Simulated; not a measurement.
# Charge state +2 of V_S in CdS (P6_3mc), part 2 of 2

How does the lattice of CdS (P6_3mc) respond to V_S at charge +2, and which states lie at the filling edge? The model is a cell of 72 host atoms with 1 S taken out.

Plane-wave PAW DFT, r2SCAN; relaxation and single points of a defect supercell at fixed charge in a uniform background.

So far: The starting structure; Relaxation, r2SCAN.

### Step 3. Single point on the relaxed structure

Level of this step: plane-wave PAW DFT, r2SCAN; single point of a charged defect supercell on the structure relaxed with r2SCAN; PAW set soft_1.

The relaxed structure is kept and the sampling changed to a 2×2×2 shifted mesh. This run also reports how far each state near the gap is spread.

The sampling is now a 2×2×2 shifted mesh.

Contents of qp2.point/input.yaml:

```yaml
crystal:
  checkpoint: "../qp2.relax.run"
  host: checkpoint
total_charge: 2
basis:
  ecutwfc: 500
  xc_grid: 2
hamiltonian:
  xc: r2scan
  pseudopotentials: { kind: paw, paw: { folder: soft_1 } }
kpoints:
  mp_grid: { grid: [2, 2, 2], shift: [0.5, 0.5, 0.5] }
scf:
  occupations: { method: fermi_dirac, width: 0.01 }
  max_iter: 60
output:
  forces: true
  eigenvalues: true
  charged_corrections:
    epsilon: [6.29, 6.29, 6.38]
    static_epsilon: [9.82, 9.82, 10.49]
    defect_position: [0.555556, 0.444444, 0.438447]
  eigenstates: { localisation: true }
  populations: true
  band_densities: [{ bands: [v1, v1] }, { bands: [c1, c1] }]
  write_density: true
  write_potential: true
  volumetric_format: npy
checkpoint:
  read: "../qp2.relax.run"
  write: "../qp2.point.run"
  compress: false
  write_wavefunctions: false
  write_every: 100000
```

The run is started by

```bash
$ dft run input.yaml --threads 6 --pin off --max-ram 37683MiB --backend cuda --events-out ev --progress --plain --runs-dir out
```

Numbers of over 12 decimals in the logs are rounded to 6 here.

The log of the run:

```text
[...]
crystal.checkpoint: the structure is that of <dir>, a `relax` run, at its step 7: its result, under r2scan at a charge of 2 e; 71 atoms read, 0 with a starting moment; crystal.structure_sha256 for this input is
[...]
GPU FFT provider: cuFFT
GPU libraries: cuBLAS 13.8.2, cuFFT 12.4.0, cuSOLVER 12.3.4
Crystal: 71 atoms, lattice volume = 1829.072 Å³
Basis set: ecut = 500 eV, 46549 PW (Γ), exchange–correlation on 192×192×200 points (8 copies of the dense FFT grid, shifted against one another)
Bands: 557, of which v1, the nominal top of the filled ones, is band 464 counted from 1 (463 counted from 0)
Symmetry: 1 space group operations
[...]
k-points: 4 of 8 (time reversal used)
[...]
Stability of the state it starts from, as read at its close in the unpolarized treatment: not read negative (Ritz values of 1 − χ₀K, real part plus size of imaginary part, from 0.96 to 2.7, by its mixing steps under no symmetry)
[...]
GPU buffer pool allocated for 921600 grid points (all kernels)
[...]
SCF iter   7: F=-329430.459997 eV  HF=-329430.459997 eV  |F-HF|=1.47e-8  |Δ(HF+E_count)|=   1.81e-8  Δρ=5.99e-7  dr2=1.43e-8  dr2_τ=5.29e-10  ethr=1.08e-11  ⟨swp⟩=15.2  Hψ=21527  notcnv=0
SCF 1 converged in 7 iterations: F = -329430.459997 eV  dr2 = 1.43e-8
[...]
SCF converged after 7 iterations
Free energy (F): -329430.459997 eV
[...]
Internal energy: -329430.459997 eV  (E = F + TS)
E sigma→0 (E₀):  -329430.459997 eV
Fermi energy:    7.242340 eV
[...]
--- Forces (eV/Å), atoms counted from 1 ---
  atom   1  Cd    -0.02208659     0.00946889     0.00988525
  atom   2  Cd     0.01841252    -0.01257512     0.01492321
  atom   3  S      0.00376198     0.00067782    -0.00018542
  [... 7 atoms left out ...]
  atom  11  S     -0.00406062     0.01996825    -0.02010322
  [... 15 atoms left out ...]
  atom  27  S     -0.01423038    -0.00029372    -0.01432180
  [... 2 atoms left out ...]
  atom  30  Cd     0.00634131     0.00265288     0.00130552
  [... 2 atoms left out ...]
  atom  33  Cd    -0.01472172     0.00833168     0.00333952
  [... 3 atoms left out ...]
  atom  37  Cd     0.00944735    -0.00710538     0.01399806
  [... 4 atoms left out ...]
  atom  42  S     -0.01837397    -0.00527207    -0.01958122
  [... 15 atoms left out ...]
  atom  58  S     -0.00702421     0.01606619    -0.01197674
  [... 2 atoms left out ...]
  atom  61  Cd     0.00164126    -0.00862595     0.00006220
  [... 4 atoms left out ...]
  atom  66  S      0.00093036    -0.00353078    -0.00066183
  [... 5 atoms left out ...]
  max |Σ_I F_I| component: 2.21e-2 eV/Å
[...]
F Makov-Payne    = n/a  (the rows are of the electrons' constant alone; dft place-levels tells what screens the charge)
[...]
--- Band table (eV) ---
[...]
[... further k-points left out ...]
--- Löwdin populations: 71 sites ---
  site symbol       q [e]
     0     Cd     18.6884
     1     Cd     18.6916
     2      S      7.0876
  [... 7 atoms left out ...]
    10      S      7.0884
  [... 15 atoms left out ...]
    26      S      7.0883
  [... 2 atoms left out ...]
    29     Cd     18.7412
  [... 2 atoms left out ...]
    32     Cd     18.7336
  [... 3 atoms left out ...]
    36     Cd     18.7408
  [... 4 atoms left out ...]
    41      S      7.0884
  [... 15 atoms left out ...]
    57      S      7.0882
  [... 2 atoms left out ...]
    60     Cd     18.7412
  [... 4 atoms left out ...]
    65      S      7.0876
  [... 5 atoms left out ...]
  spilling = 0.006895 (of n_electrons = 928.000000)
--- Band densities, each state counted as filled ---
  window                                       electrons  max residual (eV)  cut levels
  bands: [v1, v1]                               2.000000             2.5e-9           0
  bands: [c1, c1]                               2.000000             2.0e-4           0
```

The job ended after 21 s (1 × NVIDIA H100 80GB HBM3 with 6 threads of AMD EPYC 7R13 (Zen 3), shared host; peak memory 4.3 GiB; 80 s of CPU time).

Under r2SCAN at a 2×2×2 shifted mesh the largest force component on this structure is 0.03 eV/Å.

From eigenstates.tsv, first k-point; energies on the run's zero. The participation number counts the atoms that a state is spread over, of 71; bands count from 0.

```tsv
spin	band	energy (eV)	occupation	participation	largest share on	share
both	458	5.740	2.00	42.1	S71	0.05
both	459	5.804	2.00	40.2	S15	0.06
both	460	5.811	2.00	41.8	S31	0.05
both	461	5.838	2.00	39.4	S12	0.04
both	462	5.969	2.00	44.7	S54	0.04
both	463	6.024	2.00	39.7	S23	0.05
both	464	8.759	0.00	49.3	Cd61	0.06
both	465	9.219	0.00	26.3	Cd30	0.11
both	466	9.387	0.00	35.7	Cd37	0.11
both	467	9.429	0.00	36.6	Cd30	0.07
both	468	9.684	0.00	45.6	Cd61	0.07
```

Under r2SCAN at the first k-point of a 2×2×2 shifted mesh, the highest filled state is spread over 40 of 71 atoms, and the lowest empty one, 2.74 eV above it, is spread over 49 of 71 atoms.

Valence electrons by atom (Löwdin), nearest atoms first, with the excess over far atoms of the same element, which can also hold differences between inequivalent host sites (the log counts sites from 0):

```tsv
atom	distance from the centre (Å)	electrons	excess
Cd61	3.16	18.741	0.044
Cd37	3.17	18.741	0.043
Cd30	3.17	18.741	0.044
Cd33	3.27	18.734	0.036
S58	4.16	7.088	-0.014
S66	4.16	7.088	-0.014
S42	4.16	7.088	-0.014
S27	4.17	7.088	-0.014
```

Smooth density of the highest filled band in the ac plane at fractional y = 0.444, through the centre, with atoms of Cd and S within 0.45 Å of it.

Values in units of 1e-2 Å⁻³, 13 rows by 16 columns, each cell a mean:
```
0.1 0.1 0.9 0.5 1.0 0.2 0.0 0.4 0.7 0.6 0.4 0.0 0.2 1.1 0.4 0.9
0.0 0.0 0.3 0.1 0.4 0.1 0.0 0.1 0.2 0.2 0.1 0.0 0.1 0.3 0.1 0.3
0.0 0.0 0.0 0.2 0.1 0.0 0.0 0.0 0.1 0.1 0.0 0.0 0.0 0.1 0.2 0.0
0.2 0.2 0.1 0.4 0.1 0.1 0.2 0.0 0.1 0.1 0.0 0.1 0.1 0.1 0.4 0.1
0.2 0.2 0.0 0.0 0.0 0.1 0.1 0.0 0.0 0.0 0.0 0.1 0.1 0.0 0.0 0.0
0.0 0.0 0.0 0.0 0.0 0.0 0.0 0.0 0.0 0.0 0.0 0.0 0.0 0.0 0.0 0.0
0.0 0.0 0.0 0.0 0.0 0.0 0.0 0.0 0.0 0.0 0.0 0.0 0.0 0.1 0.0 0.0
0.0 0.0 0.1 0.1 0.1 0.0 0.0 0.0 0.0 0.0 0.0 0.0 0.0 0.1 0.0 0.1
0.0 0.0 0.0 0.0 0.0 0.0 0.0 0.0 0.0 0.0 0.0 0.0 0.0 0.0 0.0 0.0
0.1 0.1 0.1 0.4 0.2 0.0 0.1 0.0 0.0 0.0 0.0 0.1 0.0 0.2 0.4 0.1
0.2 0.2 0.1 0.1 0.0 0.2 0.2 0.1 0.2 0.2 0.1 0.2 0.1 0.0 0.1 0.1
0.0 0.0 0.0 0.0 0.0 0.0 0.0 0.0 0.0 0.0 0.0 0.0 0.0 0.0 0.0 0.0
0.0 0.0 0.1 0.0 0.1 0.0 0.0 0.1 0.1 0.0 0.1 0.0 0.0 0.1 0.0 0.1
```
Columns run along a (12.5 Å), rows up along c (13.5 Å). Atoms in or near the plane, at fractional coordinates: Cd at (0.22, 0.25), S at (0.22, 0.44), Cd at (0.22, 0.75), S at (0.22, 0.94), Cd at (0.56, 0.20), Cd at (0.56, 0.75), S at (0.56, 0.94), Cd at (0.89, 0.25), S at (0.89, 0.44), Cd at (0.89, 0.75), S at (0.89, 0.94).

Smooth density of the lowest empty band in the ac plane at fractional y = 0.444, through the centre, with atoms of Cd and S within 0.45 Å of it.

Ten steps, logarithmic in the rise over the least value, from '0' (0.02 × 1e-2 Å⁻³) to '9' (1.22 × 1e-2 Å⁻³), each cell a mean:
```
23432467774134422576763234313676652
12211576786112203787885023204776763
12210367763012211578763123212577641
22222223333334444443344444333233322
43334543345544556664566654455543344
32234437735543456659756543445457534
11102335534322124556555322124445433
12200355553013202567763123202455542
00000244443100003466653101002344431
22223333344444445566655444444433332
55554310124667777666666677665310023
56664146652577777777777777763366523
56653479996357777777777777644899863
45654577897346677777777766526997764
45554456775235566666666655423676654
44445443322334556666666554432233445
44445554345443445677766543345543455
32134546645421135665565421135557545
11102435523200014658755300013346433
02210344443112204558755212102344432
00001234432100013444444200002344431
22222233333222334454444332222333322
44443322222344544444444445443222223
45543234431345543345543455532244433
```
Columns run along a (12.5 Å), rows up along c (13.5 Å). Atoms in or near the plane, at fractional coordinates: Cd at (0.22, 0.25), S at (0.22, 0.44), Cd at (0.22, 0.75), S at (0.22, 0.94), Cd at (0.56, 0.20), Cd at (0.56, 0.75), S at (0.56, 0.94), Cd at (0.89, 0.25), S at (0.89, 0.44), Cd at (0.89, 0.75), S at (0.89, 0.94).

Valence density in the ac plane at fractional y = 0.444, through the centre, with atoms of Cd and S within 0.45 Å of it. It is the smooth field of the valence electrons, not physical close to the nuclei.

Ten steps, logarithmic in the rise over the least value, from '0' (0 e/Å³) to '9' (21 e/Å³), each cell a mean:
```
11111233332111112333332111112333332
10001332233100012332332100012332332
00001233332100001233321000001233321
00000122211000000122211000000122210
00000246641000001256641000001356531
10001479973100011589963100012589962
11111368862111111478852111112478752
11111123321111111123311111111123311
01110000000001000000000001000000000
00000000000000000000000000000000000
00000000000000000000000000000000000
11111122221100000000000000001122211
11111233332100000000000000012333332
10001332233100000000000000012332332
00001233332100000000000000001233321
00000112211000000000000000000122210
00000135531000000000000000001245421
10001379973100000134421000012589852
11111379973111111479862111112589852
11111134431111112489963111111234321
01100000000001111245531111100000000
00000000000000000001100000000000000
00000000000000000000000000000000000
11111122221111111122221111111122211
```
Columns run along a (12.5 Å), rows up along c (13.5 Å). Atoms in or near the plane, at fractional coordinates: Cd at (0.22, 0.25), S at (0.22, 0.44), Cd at (0.22, 0.75), S at (0.22, 0.94), Cd at (0.56, 0.20), Cd at (0.56, 0.75), S at (0.56, 0.94), Cd at (0.89, 0.25), S at (0.89, 0.44), Cd at (0.89, 0.75), S at (0.89, 0.94).

From the caveats of place-levels on the r2SCAN run of this state at a 2×2×2 shifted mesh, each cut to its opening words:

- charge +2: it parts from the run at its places by a charge that spreads by about 3.3 Å along one vector (1.9 Å or more is wide), by its potential at epsilon [6.29, 6.29, [...]
- charge +2: its displacements don't fall off away from the defect: farther atoms stand 0.031 Å off the host's places

### Step 4. Outcome

```yaml
charge: +2
total_moment: none, the run has no spin polarisation
energy_gained_in_the_first_finished_relaxation_of_this_state_as_set_up: 2.26 eV, from the randomly displaced start
largest_displacement_from_the_ideal_sites: 0.72 Å
atoms_nearest_to_the_centre: Cd 3.16, Cd 3.17, Cd 3.17, Cd 3.27, S 4.16, S 4.16, S 4.16, S 4.17, S 4.17, S 4.17, S 4.18, S 4.20, S 4.20, S 4.21 Å
highest_filled_state_at_the_first_k_point: spread over 40 of 71 atoms
lowest_empty_state_at_the_first_k_point: 2.74 eV above it, spread over 49 of 71 atoms
```

What this shows: At charge +2 the cell relaxes by 2.26 eV from its start (a figure that depends in part on that start) in its first finished relaxation; after the last one (r2SCAN) atoms stand up to 0.72 Å from the ideal sites; at the first k-point the highest filled state is spread over 40 of 71 atoms and the lowest empty one lies 2.74 eV above it. place-levels (r2SCAN) holds charge +2 at 0 μB, and puts (+2/+1) at 1.49 eV (no change of the lowest state) above the valence top, with a gap of 1.63 eV. The energy fell by 2.260 eV from the randomly displaced start; against the sites as typed, Cd33 ends farthest off, by 0.72 Å, once the mean shift is taken out. Against a neutral run at the same places, place-levels reads the difference in charge as wide (3.32 Å where it is widest against the cell, wide from 1.87 Å); the carrier so read can be that of either run. What this leaves open: r2SCAN makes the gap too small and tends to spread out bound carriers; spin–orbit coupling, which can matter with heavy atoms, is left out.

[Logs are printed without paths, hosts, clocks, repeated set-up lines and the standing remarks that a program may print on its own settings, such as how far it seeks lower states.]

[Hosts, paths, dates, database ids (printed as entryN), source tags and the programs' standing remarks are cut or masked in the printed files.]

[A defect's name tells the site on which it was built; relaxed atoms can leave that site.]

[For some hosts the program warned that the k-mesh of the response run may be too coarse for force constants and the static dielectric constant; such warnings are not shown here.]
